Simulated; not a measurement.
## FeAsS (P2_1/c): Sb_S, q = +1

Wanted: the geometry of Sb_S at charge +1 in FeAsS (P2_1/c), and the states that it brings. We take a cell of 24 host atoms with 1 S taken out and 1 Sb put in.

Program: an electronic-structure code. Level of theory: plane-wave PAW DFT, LDA; relaxation and single points of a defect supercell at fixed charge in a uniform background. Results are calculated unless marked as measured.

**1. The starting structure**

The cell holds 24 atoms: 8 Fe, 8 As, 7 S and 1 Sb. Cell: a = 7.907 Å, b = 6.275 Å, c = 7.890 Å, α = 66.7°, β = 72.5°, γ = 66.5°. It derives from FeAsS (space group P2_1/c). Nearest the centre at fractional (0.519, 0.804, 0.347): Sb24 at 0.00 Å, Fe6 at 2.14 Å, Fe8 at 2.15 Å, Fe1 at 2.16 Å, As11 at 2.37 Å, As9 at 2.98 Å, As14 at 3.01 Å, S20 at 3.10 Å. The cell carries charge +1.

The host's dielectric constants go in as inputs: principal values (21.95, 22.17, 24.24) for the electrons alone, principal values (32.80, 34.47, 35.91) with the ions, computed on the host (DFPT, PBEsol, on the LDA cell), and a cell off the functional's own equilibrium shifts the ionic part.

The cell's shortest repeat is 6.3 Å.

**2. Relaxing the atoms, LDA**

Each atom starts 0.03 Å or so off its site in a random direction. Forces are taken at one point at (¼, ¼, ¼). The cell holds 1 electron fewer than the neutral one, with a uniform background that keeps it neutral on the whole.

qp1.relax/input.yaml reads:

```yaml
crystal:
  lattice:
    - [-2.10569692, 5.54420288, 5.22958476]
    - [3.50863805, 0.0, 5.20205048]
    - [5.61433497, 5.54420288, -0.02753428]
  atoms:
    - { symbol: Fe, position: [0.2501495, 0.95264154, 0.2591486] }
    - { symbol: Fe, position: [0.7501495, 0.45264154, 0.7591486] }
    - { symbol: Fe, position: [0.2498505, 0.54735846, 0.2408514] }
    - { symbol: Fe, position: [0.7498505, 0.04735846, 0.7408514] }
    - { symbol: Fe, position: [0.2591486, 0.03806037, 0.7501495] }
    - { symbol: Fe, position: [0.7591486, 0.53806037, 0.2501495] }
    - { symbol: Fe, position: [0.2408514, 0.46193963, 0.7498505] }
    - { symbol: Fe, position: [0.7408514, 0.96193963, 0.2498505] }
    - { symbol: As, position: [0.17922866, 0.19283249, 0.45363353] }
    - { symbol: As, position: [0.67922866, 0.69283249, 0.95363353] }
    - { symbol: As, position: [0.45363353, 0.67430532, 0.67922866] }
    - { symbol: As, position: [0.95363353, 0.17430532, 0.17922866] }
    - { symbol: As, position: [0.04636647, 0.82569468, 0.82077134] }
    - { symbol: As, position: [0.54636647, 0.32569468, 0.32077134] }
    - { symbol: As, position: [0.32077134, 0.30716751, 0.04636647] }
    - { symbol: As, position: [0.82077134, 0.80716751, 0.54636647] }
    - { symbol: S, position: [0.4812877, 0.19573377, 0.65262121] }
    - { symbol: S, position: [0.9812877, 0.69573377, 0.15262121] }
    - { symbol: S, position: [0.15262121, 0.67035732, 0.4812877] }
    - { symbol: S, position: [0.65262121, 0.17035732, 0.9812877] }
    - { symbol: S, position: [0.34737879, 0.82964268, 0.0187123] }
    - { symbol: S, position: [0.84737879, 0.32964268, 0.5187123] }
    - { symbol: S, position: [0.0187123, 0.30426623, 0.84737879] }
    - { symbol: S, position: [0.5187123, 0.80426623, 0.34737879] }
  supercell: [1, 1, 1]
  defects: [{ substitution: { at: 23, symbol: Sb } }]
total_charge: 1
basis:
  ecutwfc: 420
  xc_grid: 2
hamiltonian:
  xc: lda
  pseudopotentials: { kind: paw, paw: { folder: soft_1 }, xc_functional: pbe }
kpoints:
  mp_grid: { grid: [1, 1, 1], shift: [0.25, 0.25, 0.25] }
scf:
  occupations: { method: fixed }
  max_iter: 60
output:
  forces: true
  charged_corrections:
    epsilon: [[21.97, 0.0, -0.06], [0.0, 24.24, 0.0], [-0.06, 0.0, 22.15]]
    static_epsilon: [[32.93, 0.0, -0.44], [0.0, 35.91, 0.0], [-0.44, 0.0, 34.34]]
relax:
  f_tol: 0.02
  max_steps: 80
  random_displacement: { amplitude: 0.03, seed: 2250 }
checkpoint:
  write: "../qp1.relax.run"
  compress: false
  write_wavefunctions: true
  write_every: 100000
```

Launch:

```
$ dft run input.yaml --threads 4 --pin off --max-ram 15073MiB --backend cpu --events-out ev --progress --plain --runs-dir out
```

Numbers of over 12 decimals in the logs are rounded to 6 here.

Output:

```text
[... repeated set-up lines and file paths are left out, and long positions are rounded to six places ...]
Engine: dft, aarch64-unknown-linux-gnu
Pseudopotentials: kind: paw
Pseudopotential: Fe, paw, valence charge 16, recommended cutoff 420 eV (normal), soft_1/Fe.paw
Pseudopotential: As, paw, valence charge 15, recommended cutoff 420 eV (normal), soft_1/As.paw
Pseudopotential: S, paw, valence charge 6, recommended cutoff 420 eV (normal), soft_1/S.paw
Pseudopotential: Sb, paw, valence charge 15, recommended cutoff 420 eV (normal), soft_1/Sb.paw
Functional definition: SPW92
  exchange = slater_x
  correlation = pw_c
Crystal: 24 atoms, lattice volume = 324.920 Å³
Basis set: ecut = 420 eV, 6375 PW (Γ), exchange–correlation on 108×90×108 points (8 copies of the dense FFT grid, shifted against one another)
Bands: 183, of which v1, the nominal top of the filled ones, is band 152 counted from 1 (151 counted from 0)
Symmetry: 1 space group operations
k-points: 1
Non-local potential: Fe, projectors of the file, l = 0: 3, l = 1: 2, l = 2: 3, l = 3: 1
Non-local potential: As, projectors of the file, l = 0: 2, l = 1: 2, l = 2: 3, l = 3: 1
Non-local potential: S, projectors of the file, l = 0: 2, l = 1: 2, l = 2: 1
Non-local potential: Sb, projectors of the file, l = 0: 2, l = 1: 2, l = 2: 2, l = 3: 1
PAW form: soft (Blöchl's): semilocal exchange-correlation on the pseudo side does not see the compensation charge
PAW frozen core: Fe, regenerated for the run's functional, and the local potential with it (the file was generated under x = pbe(κ = 0.804, μ = 0.219515), c = pbe(β = 0.066725))
PAW frozen core: As, regenerated for the run's functional, and the local potential with it (the file was generated under x = pbe(κ = 0.804, μ = 0.219515), c = pbe(β = 0.066725))
PAW frozen core: S, regenerated for the run's functional, and the local potential with it (the file was generated under x = pbe(κ = 0.804, μ = 0.219515), c = pbe(β = 0.066725))
PAW frozen core: Sb, regenerated for the run's functional, and the local potential with it (the file was generated under x = pbe(κ = 0.804, μ = 0.219515), c = pbe(β = 0.066725))
PAW one-centre angular grid: Fe, 590 points (default); XC on 64 Gauss nodes
PAW one-centre angular grid: As, 590 points (default); XC on 64 Gauss nodes
PAW one-centre angular grid: S, 110 points (default); XC on 64 Gauss nodes
PAW one-centre angular grid: Sb, 590 points (default); XC on 64 Gauss nodes
Initial density: superposition of atomic densities (chi_scale 0.1, normalization cell, long waves kept (reshape's long-wave potential 0.08 eV rms))
Initial wavefunctions: pseudopotential atomic-orbital guess
Functional: x = slater, c = lda
SCF iter   1: F=—  HF=-86046.265438 eV  |F-HF|=—  |Δ(HF+E_count)|=         —  Δρ=3.10e-1  dr2=4.04e2  ethr=3.10e-3  ⟨swp⟩=5.0  Hψ=568  notcnv=0  defer=25
preconditioner: auto → Resta (q_TF=auto, 2.698 Å⁻¹)  ε∞=9.6  [insulator: Δε(μ)=0.073 eV  Ē_g=8.599 eV  n_scr=114 (ndim 8)  ℏωp=25.2 eV  f_vac=0.000  ε∞_Penn≈9.6]
SCF iter   2: F=—  HF=-86090.391095 eV  |F-HF|=—  |Δ(HF+E_count)|=    4.41e1  Δρ=4.86e-1  dr2=6.62e2  ethr=3.10e-3  ⟨swp⟩=6.0  Hψ=434  notcnv=0  defer=26
SCF iter   3: F=—  HF=-86016.111277 eV  |F-HF|=—  |Δ(HF+E_count)|=    7.43e1  Δρ=2.21e-1  dr2=1.13e2  ethr=3.10e-3  ⟨swp⟩=4.0  Hψ=399  notcnv=0  defer=24
SCF iter   4: F=—  HF=-86003.395817 eV  |F-HF|=—  |Δ(HF+E_count)|=    1.27e1  Δρ=1.13e-1  dr2=5.49e1  ethr=3.10e-3  ⟨swp⟩=4.0  Hψ=383  notcnv=0  defer=29
SCF iter   5: F=—  HF=-86034.158193 eV  |F-HF|=—  |Δ(HF+E_count)|=    3.08e1  Δρ=3.15e-1  dr2=2.54e2  ethr=3.10e-3  ⟨swp⟩=4.0  Hψ=428  notcnv=0  defer=28  recentre
SCF iter   6: F=—  HF=-85999.569930 eV  |F-HF|=—  |Δ(HF+E_count)|=    3.46e1  Δρ=5.03e-2  dr2=7.33e0  ethr=3.10e-3  ⟨swp⟩=4.0  Hψ=399  notcnv=0  defer=29
SCF iter   7: F=—  HF=-85999.120752 eV  |F-HF|=—  |Δ(HF+E_count)|=   4.49e-1  Δρ=7.32e-2  dr2=2.31e1  ethr=2.41e-3  ⟨swp⟩=3.0  Hψ=338  notcnv=0  defer=25  recentre
SCF iter   8: F=—  HF=-85998.548322 eV  |F-HF|=—  |Δ(HF+E_count)|=   5.72e-1  Δρ=2.68e-2  dr2=2.88e0  ethr=2.41e-3  ⟨swp⟩=3.0  Hψ=222  notcnv=0  defer=23
SCF iter   9: F=—  HF=-85998.539528 eV  |F-HF|=—  |Δ(HF+E_count)|=   8.79e-3  Δρ=3.97e-2  dr2=6.32e0  ethr=9.49e-4  ⟨swp⟩=2.0  Hψ=221  notcnv=0  defer=23
SCF iter  10: F=—  HF=-85998.419842 eV  |F-HF|=—  |Δ(HF+E_count)|=   1.20e-1  Δρ=1.88e-2  dr2=1.06e0  ethr=9.49e-4  ⟨swp⟩=3.0  Hψ=191  notcnv=0  defer=28
SCF iter  11: F=—  HF=-85998.350773 eV  |F-HF|=—  |Δ(HF+E_count)|=   6.91e-2  Δρ=9.89e-3  dr2=4.25e-1  ethr=3.49e-4  ⟨swp⟩=3.0  Hψ=214  notcnv=0  defer=29
SCF iter  12: F=—  HF=-85998.334647 eV  |F-HF|=—  |Δ(HF+E_count)|=   1.61e-2  Δρ=5.51e-3  dr2=1.14e-1  ethr=1.40e-4  ⟨swp⟩=3.0  Hψ=174  notcnv=0  defer=29
SCF iter  13: F=—  HF=-85998.329242 eV  |F-HF|=—  |Δ(HF+E_count)|=   5.41e-3  Δρ=1.89e-3  dr2=1.14e-2  ethr=3.76e-5  ⟨swp⟩=2.0  Hψ=180  notcnv=0  defer=29
SCF iter  14: F=—  HF=-85998.331054 eV  |F-HF|=—  |Δ(HF+E_count)|=   1.81e-3  Δρ=2.77e-3  dr2=3.12e-2  ethr=3.74e-6  ⟨swp⟩=3.0  Hψ=225  notcnv=0  defer=29
SCF iter  15: F=—  HF=-85998.330435 eV  |F-HF|=—  |Δ(HF+E_count)|=   6.19e-4  Δρ=1.93e-3  dr2=1.55e-2  ethr=3.74e-6  ⟨swp⟩=3.0  Hψ=306  notcnv=0  defer=29
SCF iter  16: F=—  HF=-85998.330062 eV  |F-HF|=—  |Δ(HF+E_count)|=   3.73e-4  Δρ=1.71e-3  dr2=1.18e-2  ethr=3.74e-6  ⟨swp⟩=3.0  Hψ=196  notcnv=0  defer=29
SCF iter  17: F=—  HF=-85998.329540 eV  |F-HF|=—  |Δ(HF+E_count)|=   5.22e-4  Δρ=7.46e-4  dr2=1.90e-3  ethr=3.74e-6  ⟨swp⟩=2.0  Hψ=181  notcnv=0  defer=29
SCF iter  18: F=—  HF=-85998.329687 eV  |F-HF|=—  |Δ(HF+E_count)|=   1.47e-4  Δρ=7.07e-4  dr2=2.15e-3  ethr=6.24e-7  ⟨swp⟩=2.0  Hψ=209  notcnv=0  defer=29
SCF iter  19: F=—  HF=-85998.329626 eV  |F-HF|=—  |Δ(HF+E_count)|=   6.11e-5  Δρ=4.34e-4  dr2=7.23e-4  ethr=6.24e-7  ⟨swp⟩=2.0  Hψ=204  notcnv=0  defer=29
SCF iter  20: F=—  HF=-85998.329580 eV  |F-HF|=—  |Δ(HF+E_count)|=   4.56e-5  Δρ=2.01e-4  dr2=1.38e-4  ethr=2.38e-7  ⟨swp⟩=1.0  Hψ=161  notcnv=0  defer=29
SCF iter  21: F=—  HF=-85998.329588 eV  |F-HF|=—  |Δ(HF+E_count)|=   8.38e-6  Δρ=3.40e-4  dr2=4.60e-4  ethr=4.55e-8  ⟨swp⟩=2.0  Hψ=215  notcnv=0  defer=29  recentre
SCF iter  22: F=—  HF=-85998.329572 eV  |F-HF|=—  |Δ(HF+E_count)|=   1.69e-5  Δρ=1.21e-4  dr2=4.52e-5  ethr=4.55e-8  ⟨swp⟩=2.0  Hψ=208  notcnv=0  defer=29
SCF iter  23: F=—  HF=-85998.329564 eV  |F-HF|=—  |Δ(HF+E_count)|=   7.64e-6  Δρ=6.00e-5  dr2=1.09e-5  ethr=1.49e-8  ⟨swp⟩=2.0  Hψ=221  notcnv=0  defer=29
SCF iter  24: F=—  HF=-85998.329565 eV  |F-HF|=—  |Δ(HF+E_count)|=   1.18e-6  Δρ=5.85e-5  dr2=1.11e-5  ethr=3.29e-9  ⟨swp⟩=4.0  Hψ=551  notcnv=0
[...]
relax step   4: F+E_penalty+E_count = -86000.46540838 eV  Δ(F+E_penalty+E_count) = +8.433e-3 eV  max|allowed force component| = 4.299e-1 eV/Å  Δτ_max = 0.1380 Å  (13 SCF iters, dr2 threshold 2.59e-5 eV, rejected (line search))
relax step   5: F+E_penalty+E_count = -86000.53164849 eV  Δ(F+E_penalty+E_count) = -5.781e-2 eV  max|allowed force component| = 5.900e-2 eV/Å  Δτ_max = 0.0673 Å  (20 SCF iters, accepted)
relax step   6: F+E_penalty+E_count = -86000.53313787 eV  Δ(F+E_penalty+E_count) = -1.489e-3 eV  max|allowed force component| = 2.955e-2 eV/Å  Δτ_max = 0.0076 Å  (12 SCF iters, accepted)
SCF iter   1: F=—  HF=-86000.533337 eV  |F-HF|=—  |Δ(HF+E_count)|=         —  Δρ=3.56e-4  dr2=3.59e-4  ethr=2.38e-6  ⟨swp⟩=5.0  Hψ=350  notcnv=0  defer=29
SCF iter   2: F=—  HF=-86000.533177 eV  |F-HF|=—  |Δ(HF+E_count)|=   1.60e-4  Δρ=3.43e-4  dr2=4.17e-4  ethr=1.18e-7  ⟨swp⟩=2.0  Hψ=233  notcnv=0  defer=24
SCF iter   3: F=—  HF=-86000.533289 eV  |F-HF|=—  |Δ(HF+E_count)|=   1.13e-4  Δρ=8.89e-4  dr2=3.11e-3  ethr=1.18e-7  ⟨swp⟩=2.0  Hψ=311  notcnv=0  defer=29  recentre
SCF iter   4: F=—  HF=-86000.533158 eV  |F-HF|=—  |Δ(HF+E_count)|=   1.31e-4  Δρ=1.08e-4  dr2=4.10e-5  ethr=1.18e-7  ⟨swp⟩=2.0  Hψ=295  notcnv=0  defer=29
SCF iter   5: F=—  HF=-86000.533465 eV  |F-HF|=—  |Δ(HF+E_count)|=   3.07e-4  Δρ=6.56e-5  dr2=1.57e-5  ethr=1.35e-8  ⟨swp⟩=2.0  Hψ=211  notcnv=0  defer=24
SCF iter   6: F=—  HF=-86000.533464 eV  |F-HF|=—  |Δ(HF+E_count)|=   3.92e-7  Δρ=6.85e-5  dr2=1.81e-5  ethr=5.16e-9  ⟨swp⟩=2.0  Hψ=212  notcnv=0  defer=24
SCF iter   7: F=—  HF=-86000.533464 eV  |F-HF|=—  |Δ(HF+E_count)|=   8.45e-7  Δρ=3.27e-5  dr2=3.82e-6  ethr=5.16e-9  ⟨swp⟩=2.0  Hψ=160  notcnv=0  defer=24
SCF iter   8: F=—  HF=-86000.533463 eV  |F-HF|=—  |Δ(HF+E_count)|=   2.26e-7  Δρ=1.84e-5  dr2=1.24e-6  ethr=1.26e-9  ⟨swp⟩=2.0  Hψ=193  notcnv=0  defer=24
SCF iter   9: F=—  HF=-86000.533463 eV  |F-HF|=—  |Δ(HF+E_count)|=   8.17e-8  Δρ=8.68e-6  dr2=2.37e-7  ethr=4.08e-10  ⟨swp⟩=2.0  Hψ=219  notcnv=0  defer=24
SCF iter  10: F=—  HF=-86000.533463 eV  |F-HF|=—  |Δ(HF+E_count)|=   2.44e-9  Δρ=1.02e-5  dr2=3.90e-7  ethr=3.29e-11  ⟨swp⟩=5.0  Hψ=563  notcnv=0
SCF iter  11: F=-86000.533463 eV  HF=-86000.533463 eV  |F-HF|=2.37e-8  |Δ(HF+E_count)|=   1.82e-8  Δρ=3.00e-6  dr2=3.32e-8  ethr=3.29e-11  ⟨swp⟩=3.0  Hψ=644  notcnv=0
SCF 7 converged in 11 iterations: F = -86000.533463 eV  dr2 = 3.32e-8
relax step   7: F+E_penalty+E_count = -86000.53346328 eV  Δ(F+E_penalty+E_count) = -3.254e-4 eV  max|allowed force component| = 9.223e-3 eV/Å  Δτ_max = 0.0047 Å  (11 SCF iters, accepted)
NSCF: frozen V_eff on 1 k-points
the band table was solved once a step of the walk had ended and its energy, with any forces and stress, was formed, with the checks that follow a solve (750 applications of the Hamiltonian). They found nothing against the state; [...]
SCF converged after 11 iterations
Free energy (F): -86000.533463 eV
Harris-Foulkes:  -86000.533463 eV  (|F-HF|=2.37e-8)
Internal energy: -86000.533463 eV  (E = F + TS)
E sigma→0 (E₀):  -86000.533463 eV
Fermi energy:    14.483056 eV
--- Per-component energies (eV) ---
  E_band       = -3296.626498
  E_kinetic    = 4424.435993
  E_local      = -37011.487639  (includes V_loc(G=0)·N_el)
  E_nonlocal   = -134.558583
  E_hartree    = 17927.689904
  E_xc         = -2190.850890
  E_vxc        = -2443.639799  (∫ρ·V_xc dr)
  E_paw        = -34463.711302  (= ΣΔE_a)
  E_vpaw       = -3986.747103  (= ΣTr[D̂ρ^β])
  E_aug_tail   = -0.007407  (compensation charges beyond the density's cutoff)
  E_ewald      = -34573.488856
  E_core_change = 21.445317  (= ΣΔE_core)
  E_smearing   = -0.000000  (= −TS)
  E_closure    = 0.000000  (closes the sum)
  E_deformation_potential = 22.391324  (in the stress; not in F)
  Σ components = -86000.533463   (vs F -86000.533463, Δ=0.00e0)
--- Forces (eV/Å), atoms counted from 1 ---
  atom   1  Fe    -0.00194963     0.00200406     0.00200220
  atom   2  Fe     0.00092230     0.00027052    -0.00098548
  atom   3  Fe     0.00369931     0.00161715     0.00214408
  atom   4  Fe    -0.00752535    -0.00246580     0.00152635
  atom   5  Fe     0.00020247    -0.00295682    -0.00595550
  atom   6  Fe    -0.00898262     0.00755318     0.00420434
  atom   7  Fe     0.00139610     0.00293396     0.00076996
  atom   8  Fe     0.00169024    -0.00921960    -0.00063257
  atom   9  As    -0.00075355     0.00289445    -0.00083461
  atom  10  As    -0.00348517     0.00000412     0.00128159
  atom  11  As    -0.00267746     0.00166332     0.00801385
  atom  12  As     0.00067815    -0.00542508     0.00524585
  atom  13  As     0.00758625    -0.00320558     0.00290604
  atom  14  As     0.00074465     0.00566381     0.00172703
  atom  15  As     0.00372976    -0.00108647     0.00107075
  atom  16  As     0.00501187     0.00459042    -0.00200023
  atom  17  S      0.00582151     0.00375430    -0.00508632
  atom  18  S     -0.00060057     0.00267467    -0.00207004
  atom  19  S      0.00174089     0.00713134    -0.00146742
  atom  20  S     -0.00598961    -0.00445086     0.00027473
  atom  21  S     -0.00401123    -0.00709888     0.00093996
  atom  22  S      0.00127170    -0.00545882    -0.00725450
  atom  23  S     -0.00331694    -0.00239677    -0.00296499
  atom  24  Sb     0.00485015     0.00107938    -0.00292584
  max |Σ_I F_I| component: 7.07e-5 eV/Å
--- Charged-cell corrections in eV (Makov–Payne, q = +1.000 e, ε = [[32.930, 0.000, -0.440], [0.000, 35.910, 0.000], [-0.440, 0.000, 34.340]]) ---
  F (periodic)     = -86000.533463  (uncorrected; the corrections below are reported, never added to it)
  E_corr1          = +0.086556  (monopole, q²α_M/2ε̄L, of the cell on which ε is isotropic)
  F Makov-Payne    = -86000.446907  (F + E_corr1; no measured alignment; for a localised charge, not one spread in a band: unchecked)
  no potential alignment in this run, which stands beside a crystal: run the host's input off dft write-host-input, and read the two finished runs by dft place-levels (neither reads a slab, a wire or a sheet, whose cell leaves a vacuum)
--- Band table (eV) ---
  k-point 0: bands = ["-71.2863", "-71.2748", "-71.2532", "-71.2529", [... 175 left out ...] "20.0257", "20.4380", "21.3043", "21.7315"]
--- Relaxed structure (7 steps of the walk, 6 accepted, 0 SCFs on fresh bases) ---
  F+E_penalty+E_count = -86000.53346328 eV   max|allowed force component| = 9.223e-3 eV/Å
  atoms:
    - { symbol: Fe, position: [0.228834, 0.945929, 0.257095] }
    - { symbol: Fe, position: [0.749029, 0.449112, 0.761398] }
    - { symbol: Fe, position: [0.252366, 0.541736, 0.239112] }
    - { symbol: Fe, position: [0.749392, 0.048172, 0.737408] }
    - { symbol: Fe, position: [0.254271, 0.040546, 0.752001] }
    - { symbol: Fe, position: [0.767380, 0.528928, 0.242392] }
    - { symbol: Fe, position: [0.242323, 0.457147, 0.751688] }
    - { symbol: Fe, position: [0.763424, 0.968729, 0.240573] }
    - { symbol: As, position: [0.168435, 0.190293, 0.456187] }
    - { symbol: As, position: [0.679511, 0.691026, 0.954018] }
    - { symbol: As, position: [0.444749, 0.655504, 0.712913] }
    - { symbol: As, position: [0.952847, 0.186479, 0.171079] }
    - { symbol: As, position: [0.046925, 0.828319, 0.817237] }
    - { symbol: As, position: [0.546444, 0.334274, 0.320919] }
    - { symbol: As, position: [0.321215, 0.301690, 0.047354] }
    - { symbol: As, position: [0.825881, 0.810629, 0.542563] }
    - { symbol: S, position: [0.482403, 0.187813, 0.650635] }
    - { symbol: S, position: [0.987364, 0.687894, 0.144501] }
    - { symbol: S, position: [0.152922, 0.653972, 0.483930] }
    - { symbol: S, position: [0.657503, 0.160480, 0.981950] }
    - { symbol: S, position: [0.346580, 0.835175, 0.018706] }
    - { symbol: S, position: [0.841835, 0.339694, 0.516110] }
    - { symbol: S, position: [0.016294, 0.313843, 0.846964] }
    - { symbol: Sb, position: [0.507380, 0.825474, 0.368496] }
```

The job ended after 53 s (4 threads of Arm Neoverse N1, shared host; peak memory 0.7 GiB; 3.2 min of CPU time).

The steps of the relaxation:

```tsv
step	energy less that of the first step (eV)	largest force component (eV/Å)
1	0.0000	6.1832
2	-1.9659	0.7993
3	-2.1443	0.6440
4	-2.1358	0.4299
5	-2.2021	0.0590
6	-2.2036	0.0295
7	-2.2039	0.0092
```

Relaxation step 4 was tried and not accepted.

The atoms that moved most (Å, from the sites as typed, ahead of the random displacement, the mean shift of all atoms taken out):

```tsv
atom	dx	dy	dz	length
As11	0.140	0.137	-0.138	0.240
Sb24	0.214	0.054	0.057	0.229
Fe8	-0.078	0.074	0.161	0.193
Fe1	0.007	-0.130	-0.139	0.191
Fe6	-0.095	0.003	0.003	0.095
S19	-0.046	0.016	-0.077	0.091
S18	-0.088	-0.011	-0.002	0.089
As12	-0.004	-0.050	0.066	0.083
```

The relaxed structure:

```xyz
24
Lattice="-2.1057 5.5442 5.2296 3.5086 0.0000 5.2021 5.6143 5.5442 -0.0275" Properties=species:S:1:pos:R:3 pbc="T T T"
Fe    4.2805    2.6941    6.1104
Fe    4.2733    8.3741    6.2324
Fe    2.7118    2.7249    4.1313
Fe    2.7311    8.2431    4.1493
Fe    3.8288    5.5790    1.5199
Fe    1.6008    5.5984    6.7579
Fe    5.3139    5.5110    3.6247
Fe    3.1420    5.5664    9.0251
As    2.8742    3.4630    1.8582
As    6.3499    9.0566    7.1220
As    5.3660    6.4183    5.7162
As   -0.3916    6.2313    5.9484
As    7.3957    4.7911    4.5319
As    1.8240    4.8088    4.5878
As    0.6480    2.0434    3.2479
As    4.1513    7.5869    8.5210
S     3.2961    6.2818    3.4819
S     1.1458    6.2753    8.7380
S     4.6895    3.5308    4.1884
S     4.6916    9.0895    4.2463
S     2.3056    2.0252    6.1566
S     2.3168    7.5287    6.1553
S     5.8220    4.7861    1.6945
Sb    3.8968    4.8560    6.9374
```

The largest force component ends at 0.0092 eV/Å, within the tolerance of 0.02 eV/Å. The energy fell by 2.20 eV, counted from the randomly displaced start.

Neighbours of Sb24 at the end:

```tsv
atom	distance (Å)
Fe8	2.331
Fe1	2.346
Fe6	2.420
As11	2.468
As9	2.852
As14	3.134
S20	3.143
S19	3.153
As16	3.167
S22	3.202
As15	3.204
```

[end of part 1 of 2]

[Logs are printed without paths, hosts, clocks, repeated set-up lines and the standing remarks that a program may print on its own settings, such as how far it seeks lower states.]

[Hosts, paths, dates, database ids (printed as entryN), source tags and the programs' standing remarks are cut or masked in the printed files.]

[A defect's name tells the site on which it was built; relaxed atoms can leave that site.]

[For some hosts the program warned that the k-mesh of the response run may be too coarse for force constants and the static dielectric constant; such warnings are not shown here.]
